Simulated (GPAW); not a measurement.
```
! title: NaScSe2: optical spectrum from first principles
! method: DFT, PBE, plane-wave PAW (GPAW data sets), scalar-relativistic, RPA, optical limit (and 2 further levels or steps)
! program: GPAW 26.7.0
! settings of one run: response mesh 9×9×9, line width 0.15 eV, local field cutoff 50 eV, cutoff 500 eV, RPA kernel
! cost: 3 runs, 18 min in all on 1 thread of Arm Neoverse V1, shared host (the runs of this entry)
! notes: In this version of GPAW the matrix elements of the optical limit are incomplete, which can lower ε − 1 by up to a tenth where first-row anions or d states rule, and shift it by more in d metals. Excitons and phonon-assisted transitions are missing; PBE gaps are as a rule too small, which pulls the onset down and ε∞ up. Distinct maxima of Im ε, read by a parabola through the highest points, lie at 2.57 eV (8.8), 3.18 eV (5.8), 4.29 eV (8.0) and 7.25 eV (4.2) for E ∥ x.
! electronic dielectric constant ε∞, mean over x, y and z (by symmetry where fewer were run) (RPA): 6.53
! main peak of Im epsilon, first axis: 2.57 eV
CELL_PARAMETERS angstrom
1.95955 1.13135 6.90267
-1.95955 1.13135 6.90267
0.00000 -2.26269 6.90267
ATOMIC_POSITIONS crystal
Se 0.76042 0.76042 0.76042
Se 0.23958 0.23958 0.23958
Sc 0.50000 0.50000 0.50000
Na 0.00000 0.00000 0.00000
```

[Machine, clock and banner lines and Python warnings are left out of the logs.]

[Logs are printed without paths, hosts, clocks, repeated set-up lines and the standing remarks that a program may print on its own settings, such as how far it seeks lower states.]

[Hosts, paths, dates, database ids (printed as entryN), source tags and the programs' standing remarks are cut or masked in the printed files.]
